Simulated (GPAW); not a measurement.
**A GW run on ZnGeP2 (I-42d) in GPAW, with inputs changed**

Aim: change inputs of a GW run on ZnGeP2 (I-42d) and see what moves.

Main program and level: GPAW 26.7.0; PBE and many-body steps on it, plane waves.

Report form: the programs' logs are mostly left out.

The database entry behind the starting cell differs from later determinations by our own check (c about 0.5 % long), so it need not match the best structure at ambient conditions.

## 1. The structure

The structure is tetragonal, space group I-42d (No. 122). Conventional cell: a = 5.460 Å, b = 5.460 Å, c = 10.760 Å, α = 90.00°, β = 90.00°, γ = 90.00°. Nearest to Zn lie 4 P at 2.40 Å. Ge has 4 P at 2.31 Å nearest. Nearest to P lie 2 Ge at 2.31 Å and 2 Zn at 2.40 Å. Farther neighbours are not listed.

Structure file:

```xyz
8
Lattice="-2.7300 2.7300 5.3800 2.7300 -2.7300 5.3800 2.7300 2.7300 -5.3800" Properties=species:S:1:pos:R:3 pbc="T T T"
Zn    0.0000    0.0000    0.0000
Zn    0.0000    2.7300    2.6900
Ge    0.0000    0.0000    5.3800
Ge    2.7300    0.0000    2.6900
P     1.4414    1.3650    1.3450
P     1.3650    4.0186   -1.3450
P     1.2886    1.3650    6.7250
P     1.3650   -1.2886    4.0350
```

The cell and positions come from the Crystallography Open Database and are kept as given unless a step says otherwise.

## 2. Base

This step: GPAW 26.7.0; G0W0 on PBE, plane waves, PAW.

Now the one-shot GW correction: screening in the RPA, then the self-energy of the levels asked for.

Contents of run.py:

```python
import json
import numpy as np
from gpaw.mpi import world
from gpaw.response.g0w0 import G0W0

gw = G0W0('full.gpw',
    filename='gw',
    kpts=[0, 11],
    bands=(24, 28),
    ecut=50,
    nbands=128,
    integrate_gamma='WS',
    ppa=True)
gw.calculate()
res = {mode: {k: v for k, v in r.items() if k != 'sigma_eskwn'}
       for mode, r in gw.all_results.items()}

if world.rank == 0:
    with open('result.json', 'w') as f:
        json.dump(res, f, default=lambda x: x.tolist())
```

Command:

```sh
$ mpirun -n 4 gpaw python run.py
```

Wall time 7.3 min (4 MPI ranks of Arm Neoverse V1, shared host); peak memory 3.5 GiB.

Numbers from this step:

| Property | Result |
| --- | --- |
| G0W0 gap on the points computed | 1.828 eV |
| least direct G0W0 gap on the computed points | 1.828 eV |
| Z at the valence top | 0.7829 |
| Z at the conduction bottom | 0.8030 |
| starting gap on the mesh | 1.402 eV |
| k of the valence top | 0, 0, 0 |
| k of the conduction bottom | 0, 0, 0 |

The gap on the mesh goes from 1.40 eV to 1.83 eV, a correction of +0.43 eV.

## 3. Fit frequency of the plasmon pole

Changes to run.py since step 2:

```diff
@@ -12,3 +12,4 @@
     integrate_gamma='WS',
-    ppa=True)
+    ppa=True,
+    E0=50.0)
 gw.calculate()
```

Command:

```sh
$ mpirun -n 4 gpaw python run.py
```

Elapsed: 7.4 min, on 4 MPI ranks; peak memory 3.5 GiB.

Numbers from this step:

```
G0W0 gap on the points computed              : 1.818 eV
least direct G0W0 gap on the computed points : 1.818 eV
Z at the valence top                         : 0.7872
Z at the conduction bottom                   : 0.8073
starting gap on the mesh                     : 1.402 eV
k of the valence top                         : 0, 0, 0
k of the conduction bottom                   : 0, 0, 0
```

Against G0W0 in GPAW (4×4×4 mesh, 128 bands, screening to 50 eV, Godby-Needs plasmon pole), the gap moves by −0.009 eV.

## 4. Low response cutoff

Changes to run.py since step 3:

```diff
@@ -9,7 +9,6 @@
     bands=(24, 28),
-    ecut=50,
+    ecut=20,
     nbands=128,
     integrate_gamma='WS',
-    ppa=True,
-    E0=50.0)
+    ppa=True)
 gw.calculate()
```

Command:

```sh
$ mpirun -n 4 gpaw python run.py
```

Run time: 7.1 min. Hardware: 4 MPI ranks; peak memory 3.4 GiB.

Numbers from this step:

* G0W0 gap on the points computed: 1.634 eV
* least direct G0W0 gap on the computed points: 1.634 eV
* Z at the valence top: 0.7986
* Z at the conduction bottom: 0.8081
* starting gap on the mesh: 1.402 eV
* k of the valence top: 0, 0, 0
* k of the conduction bottom: 0, 0, 0

## 5. More bands than the file holds

Changes to run.py since step 4:

```diff
@@ -9,4 +9,4 @@
     bands=(24, 28),
-    ecut=20,
-    nbands=128,
+    ecut=50,
+    nbands=414,
     integrate_gamma='WS',
```

Command:

```sh
$ mpirun -n 4 gpaw python run.py
```

It took 13 s on 4 MPI ranks; peak memory 1.4 GiB.

The run stopped with an error after 13 s.

The program's words: AssertionError: Increase GS-nbands or decrease chi0-nbands!

The fault put into this input: more bands than the file holds.

## 6. No empty band in the sums

Changes to run.py since step 5:

```diff
@@ -10,3 +10,3 @@
     ecut=50,
-    nbands=414,
+    nbands=26,
     integrate_gamma='WS',
```

Command:

```sh
$ mpirun -n 4 gpaw python run.py
```

Run time: 35 s. Hardware: 4 MPI ranks; peak memory 3.5 GiB.

The run ended normally, though the input holds a fault or crude settings.

The fault put into this input: no empty band in the sums.

## 7. The runs together

Times are wall times on 4 MPI ranks of Arm Neoverse V1, shared host, good to a factor of about two.

```tsv
run	mesh	bands	screening cutoff (eV)	DFT gap (eV)	gap on the mesh (eV)	direct (eV)	time
base	4×4×4	128	50	1.402	1.828	1.828	7.3 min
fit frequency of the plasmon pole	4×4×4	128	50	1.402	1.818	1.818	7.4 min
low response cutoff	4×4×4	128	20	1.402	1.634	1.634	7.1 min
```

## 8. Results

```
base                              : 1.828 eV
fit frequency of the plasmon pole : 1.818 eV
low response cutoff               : 1.634 eV
known limits                      : not at the basis limit; no spin-orbit coupling
```

What this shows: Fit frequency of the plasmon pole: −0.009 eV against base (keys changed: E0). Low response cutoff: −0.194 eV against base (keys changed: ecut_chi). Bands and cutoff are finite, so the gap is not at the basis limit. The miss can reach some tenths of an eV and take either sign; the mesh is an error of its own. These stock PAW sets were not made for GW; the filled d or f shell of Ge lies in the frozen core, which bears on start and correction. In the G0W0 runs levels were corrected at 2 k points alone, so a gap called «on the mesh» is the least over those, and an edge elsewhere would be missed. The many-body steps are scalar-relativistic: spin-orbit coupling is not in them.

[Paths, hosts, dates, memory and timing lines, banners, echoed tables and standing remarks are left out of the program output.]

[Logs are printed without paths, hosts, clocks, repeated set-up lines and the standing remarks that a program may print on its own settings, such as how far it seeks lower states.]

[Runs of the session that timed out or met a known fault of the program may be left out.]

[Hosts, paths, dates, database ids (printed as entryN), source tags and the programs' standing remarks are cut or masked in the printed files.]
